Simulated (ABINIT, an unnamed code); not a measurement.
**NaHO (P4/nmm): G0W0 with ABINIT, start to end**

Wanted: ground state, empty states, screening and self-energy for NaHO (P4/nmm).

Main program and level: ABINIT 10.8.3; LDA and many-body steps on it, plane waves.

**1. The starting structure**

The structure is tetragonal, space group P4/nmm (No. 129). Conventional cell: a = 4.410 Å, b = 4.410 Å, c = 3.215 Å, α = 90.00°, β = 90.00°, γ = 90.00°. Nearest to Na lie 4 O at 2.33 Å. Nearest to H lie 1 O at 0.97 Å. Nearest to O lie 2 H at 0.97 to 2.25 Å and 4 Na at 2.33 Å. Farther neighbours and most contacts between anions are not listed.

The cell and positions are those that the Materials Project relaxed with its own functionals (PBE, PBE+U or r2SCAN), kept fixed.

**2. Ground state**

This step: ABINIT 10.8.3; DFT, LDA, plane waves, norm-conserving pseudopotentials.

The ground-state density comes first.

Input file run.abi:

```
acell 3*1.0 Angstrom
rprim 
  4.410346716200 0.000000000000 0.000000000000
  0.000000000000 4.410346716200 0.000000000000
  0.000000000000 0.000000000000 3.215392708200
ntypat 3
znucl 11 1 8
natom 6
typat 1 1 2 2 3 3
xred 
  0.000000000000 0.000000000000 0.000000000000
  0.500000000000 0.500000000000 0.000000000000
  0.000000000000 0.500000000000 0.535675870000
  0.500000000000 0.000000000000 0.464324130000
  0.000000000000 0.500000000000 0.235235840000
  0.500000000000 0.000000000000 0.764764160000
pp_dirpath "pseudos"
pseudos "Na.upf, H.upf, O.upf"
ecut 38
ngkpt 6 6 6
nshiftk 1
shiftk 0 0 0
kptopt 1
chksymbreak 0
nband 23
occopt 1
tolvrs 1e-10
nstep 60
prtwf 0
optforces 0
optstress 0
indata_prefix "in"
outdata_prefix "out"
tmpdata_prefix "tmp"
```

The run is started by

```bash
> OMP_NUM_THREADS=1 mpirun -n 4 abinit run.abi > log
```

Numbers of over 12 decimals in the logs are rounded to 6 here.

What it wrote:

```text
.Version 10.8.3 of ABINIT. v10.8.2 released Aug 2026.

 Symmetries : space group P4/n m m (#129); Bravais tP (primitive tetrag.)
================================================================================
 Values of the parameters that define the memory need of the present run
     intxc =       0    ionmov =       0      iscf =       7    lmnmax =       5
     lnmax =       5     mgfft =      48  mpssoang =       3    mqgrid =    3001
     natom =       6  nloc_mem =       1    nspden =       1   nspinor =       1
    nsppol =       1      nsym =      16    n1xccc =    2501    ntypat =       3
    occopt =       1   xclevel =       1
-    mband =          23        mffmem =           1         mkmem =          10
       mpw =        4757          nfft =       82944          nkpt =          40
================================================================================
  Rough estimation (10% accuracy) of disk space for files :
================================================================================

--------------------------------------------------------------------------------
------------- Echo of variables that govern the present computation ------------
--------------------------------------------------------------------------------
 -outvars: echo values of preprocessed input variables --------
            acell      1.8897261259E+00  1.8897261259E+00  1.8897261259E+00 Bohr

      chksymbreak           0
             ecut      3.80000000E+01 Hartree
-          fftalg         312

              ixc       -1012
              kpt      0.00000000E+00  0.00000000E+00  0.00000000E+00
                       1.66666667E-01  0.00000000E+00  0.00000000E+00
                       3.33333333E-01  0.00000000E+00  0.00000000E+00
                       5.00000000E-01  0.00000000E+00  0.00000000E+00
                       1.66666667E-01  1.66666667E-01  0.00000000E+00
                       3.33333333E-01  1.66666667E-01  0.00000000E+00
                       5.00000000E-01  1.66666667E-01  0.00000000E+00
                       3.33333333E-01  3.33333333E-01  0.00000000E+00
                       5.00000000E-01  3.33333333E-01  0.00000000E+00
   [... 29 further rows ...]
                       5.00000000E-01  3.33333333E-01  5.00000000E-01
                       5.00000000E-01  5.00000000E-01  5.00000000E-01
         kptrlatt        6    0    0      0    6    0      0    0    6
          kptrlen      3.64572696E+01
P           mkmem          10
            natom           6
            nband          23
            ngfft          48      48      36
             nkpt          40
            nstep          60
             nsym          16
           ntypat           3
              occ      2.000000  2.000000  2.000000  2.000000  2.000000  2.000000
                       2.000000  2.000000  2.000000  2.000000  2.000000  2.000000
                       2.000000  2.000000  2.000000  2.000000  0.000000  0.000000
                       0.000000  0.000000  0.000000  0.000000  0.000000
        optforces           0
        optstress           0
            prtwf           0
            rprim      4.4103467162E+00  0.0000000000E+00  0.0000000000E+00
[...]
spgroup         129

           tolvrs      1.00000000E-10

             xred      0.0000000000E+00  0.0000000000E+00  0.0000000000E+00
[...]
znucl       11.00000    1.00000    8.00000

================================================================================

 chkinp: Checking input parameters for consistency.

================================================================================
== DATASET  1 ==================================================================
-   mpi_nproc: 4, omp_nthreads: 1 (-1 if OMP is not activated)

--- !DatasetInfo
iteration_state: {dtset: 1, }
dimensions: {natom: 6, nkpt: 40, mband: 23, nsppol: 1, nspinor: 1, nspden: 1, mpw: 4757, }
cutoff_energies: {ecut:  38.0, pawecutdg:  -1.0, }
electrons: {nelect:   3.20000000E+01, charge:   0.00000000E+00, occopt:   1.00000000E+00, tsmear:   1.00000000E-02, }

 Real(R)+Recip(G) space primitive vectors, cartesian coordinates (Bohr,Bohr^-1):
 R(1)=  8.3343474  0.0000000  0.0000000  G(1)=  0.1199854  0.0000000  0.0000000
 R(2)=  0.0000000  8.3343474  0.0000000  G(2)=  0.0000000  0.1199854  0.0000000
 R(3)=  0.0000000  0.0000000  6.0762116  G(3)=  0.0000000  0.0000000  0.1645762
 Unit cell volume ucvol=  4.2206184E+02 bohr^3
 Angles (23,13,12)=  9.00000000E+01  9.00000000E+01  9.00000000E+01 degrees

 getcut: wavevector=  0.0000  0.0000  0.0000  ngfft=  48  48  36
         ecut(hartree)=     38.000   => boxcut(ratio)=   2.07545

--- Pseudopotential description ------------------------------------------------
- Na Generated using ONCVPSP code by D. R. Hamann
- 11.00000   9.00000  180309                  znucl, zion, pspdat
12 -1012 1 -1 1968                            pspcod,pspxc,lmax,lloc,mmax
     nproj     2     2     0
  pspatm : epsatm=    9.37365322
         --- l  ekb(1:nproj) -->
[...]
pspatm: atomic psp has been read  and splines computed

- H Generated using ONCVPSP code by D. R. Hamann
-  1.00000   1.00000  180309                  znucl, zion, pspdat
12 -1012 1 -1 1180                            pspcod,pspxc,lmax,lloc,mmax
     nproj     2     1     0
  pspatm : epsatm=    0.35439867
         --- l  ekb(1:nproj) -->
[...]
1   -0.275071
 pspatm: atomic psp has been read  and splines computed

- O Generated using ONCVPSP code by D. R. Hamann
-  8.00000   6.00000  201201                  znucl, zion, pspdat
12 -1012 2 -1 926                             pspcod,pspxc,lmax,lloc,mmax
     nproj     2     2     1
  pspatm : epsatm=    6.27558587
         --- l  ekb(1:nproj) -->
[...]
2   -1.033686
 pspatm: atomic psp has been read  and splines computed

   1.02423282E+03                                ecore*ucvol(ha*bohr**3)
--------------------------------------------------------------------------------

_setup2: Arith. and geom. avg. npw (full set) are    4722.764    4722.748

================================================================================

--- !BeginCycle
iteration_state: {dtset: 1, }
solver: {iscf: 7, nstep: 60, nline: 4, wfoptalg: 0, }
tolerances: {tolvrs: 1.00E-10, }

     iter   Etot(hartree)      deltaE(h)  residm     vres2
 ETOT  1  -125.19506321610    -1.252E+02 8.089E-02 9.773E+02
 ETOT  2  -125.12717518746     6.789E-02 3.785E-03 1.059E+03
 ETOT  3  -125.51607576536    -3.889E-01 5.244E-03 3.274E+01
 ETOT  4  -125.52469024689    -8.614E-03 1.774E-04 1.087E+00
 ETOT  5  -125.52499882090    -3.086E-04 9.002E-05 2.225E-02
 ETOT  6  -125.52500598771    -7.167E-06 2.746E-05 3.467E-03
 ETOT  7  -125.52500677368    -7.860E-07 6.237E-05 1.950E-05
 ETOT  8  -125.52500677663    -2.948E-09 1.981E-05 1.692E-06
 ETOT  9  -125.52500677710    -4.730E-10 4.312E-05 5.109E-08
 ETOT 10  -125.52500677711    -1.236E-11 1.345E-05 6.037E-10
 ETOT 11  -125.52500677711     3.567E-12 2.831E-05 4.761E-11

 At SCF step   11       vres2   =  4.76E-11 < tolvrs=  1.00E-10 =>converged.

--- !ResultsGS
iteration_state: {dtset: 1, }
comment   : Summary of ground state results
lattice_vectors:
- [  8.3343474,   0.0000000,   0.0000000, ]
- [  0.0000000,   8.3343474,   0.0000000, ]
- [  0.0000000,   0.0000000,   6.0762116, ]
lattice_lengths: [   8.33435,    8.33435,    6.07621, ]
lattice_angles: [ 90.000,  90.000,  90.000, ] # degrees, (23, 13, 12)
lattice_volume:   4.2206184E+02
convergence: {deltae:  3.567E-12, res2:  4.761E-11, residm:  2.831E-05, diffor:  0.000E+00, }
etotal    :  -1.25525007E+02
entropy   :   0.00000000E+00
fermie    :  -2.23182530E-02
cartesian_stress_tensor: null
pressure_GPa: null
xred      :
- [  0.0000E+00,   0.0000E+00,   0.0000E+00, Na]
- [  5.0000E-01,   5.0000E-01,   0.0000E+00, Na]
- [  0.0000E+00,   5.0000E-01,   5.3568E-01,  H]
- [  5.0000E-01,   0.0000E+00,   4.6432E-01,  H]
- [  0.0000E+00,   5.0000E-01,   2.3524E-01,  O]
- [  5.0000E-01,   0.0000E+00,   7.6476E-01,  O]
cartesian_forces: null
force_length_stats: {min: null, max: null, mean: null, }

 Integrated electronic density in atomic spheres:
 ------------------------------------------------
 Atom  Sphere_radius  Integrated_density
[...]
================================================================================

 ----iterations are completed or convergence reached----

 Mean square residual over all n,k,spin=   33.656E-09; max=  28.308E-06
 reduced coordinates (array xred) for    6 atoms
[...]
0.500000000000      0.500000000000      0.000000000000
       0.000000000000      0.500000000000      0.535675870000
       0.500000000000      0.000000000000      0.464324130000
       0.000000000000      0.500000000000      0.235235840000
       0.500000000000      0.000000000000      0.764764160000
 rms dE/dt=  0.0000E+00; max dE/dt=  0.0000E+00; dE/dt below (all hartree)
    1       0.000000000000      0.000000000000      0.000000000000
    2       0.000000000000      0.000000000000      0.000000000000
    3       0.000000000000      0.000000000000      0.000000000000
    4       0.000000000000      0.000000000000      0.000000000000
    5       0.000000000000      0.000000000000      0.000000000000
    6       0.000000000000      0.000000000000      0.000000000000

 cartesian coordinates (angstrom) at end:
    1      0.000000     0.000000     0.000000
    2      2.205173     2.205173     0.000000
    3      0.000000     2.205173     1.722408
    4      2.205173     0.000000     1.492984
    5      0.000000     2.205173     0.756376
    6      2.205173     0.000000     2.459017
 length scales=  1.889726125908  1.889726125908  1.889726125908 bohr
              =  1.000000000000  1.000000000000  1.000000000000 angstroms
 prteigrs : about to open file out_EIG
 Fermi (or HOMO) energy (hartree) =  -0.02232   Average Vxc (hartree)=  -0.34635
 Eigenvalues (hartree) for nkpt=  40  k points:
 kpt#   1, nband= 23, wtk=  0.00463, kpt=  0.0000  0.0000  0.0000 (reduced coord)
  -1.79506   -1.79444   -0.78697   -0.78647   -0.78647   -0.78572   -0.78240   -0.78240
  -0.63984   -0.62653   -0.14476   -0.13445   -0.06807   -0.06807   -0.02403   -0.02403
   0.09507    0.24510    0.28894    0.40403    0.40403    0.40726    0.42807
 prteigrs : prtvol=0 or 1, do not print more k-points.

--- !EnergyTerms
iteration_state     : {dtset: 1, }
comment             : Components of total free energy in Hartree
kinetic             :  7.89289712747710E+01
hartree             :  4.35666350575782E+01
xc                  : -2.23692993670111E+01
Ewald energy        : -6.96910943523359E+01
psp_core            :  2.42673635685590E+00
local_psp           : -1.23055741859423E+02
non_local_psp       : -3.53312138875425E+01
total_energy        : -1.25525006777108E+02
total_energy_eV     : -3.41570944294126E+03
band_energy         : -2.01915962605980E+01

== END DATASET(S) ==============================================================
================================================================================

 -outvars: echo values of variables after computation  --------
           etotal     -1.2552500678E+02
            nband          23
             nkpt          40
          spgroup         129
 [... the other variables as echoed above ...]

 Calculation completed.
```

It took 33 s on 4 MPI ranks of Arm Neoverse V2, shared host; peak memory 0.41 GiB; 2.2 min of CPU time.

This step gave:

```yaml
total_energy: -3415.7094 eV
gap: 3.194 eV
k_of_the_valence_top: 0.5, 0.5, 0
k_of_the_conduction_bottom: 0, 0, 0
least_direct_gap: 3.241 eV
```

The gap is indirect, with the least direct gap 0.05 eV higher.

(Continued in part 2 of 3.)

[Paths, hosts, dates, memory and timing lines, banners, echoed tables and standing remarks are left out of the program output.]

[Logs are printed without paths, hosts, clocks, repeated set-up lines and the standing remarks that a program may print on its own settings, such as how far it seeks lower states.]

[Runs of the session that timed out or met a known fault of the program may be left out.]

[Hosts, paths, dates, database ids (printed as entryN), source tags and the programs' standing remarks are cut or masked in the printed files.]

[G0W0 gaps are taken among the corrected bands and points alone; a level outside them can change the order at an edge.]

[Where the unnamed code stands beside ABINIT at settings called matched, ABINIT's density can come from a denser mesh and the files from another edition; pairs whose starting gaps differed by over 0.03 eV were left out, so agreement reads better than it is.]
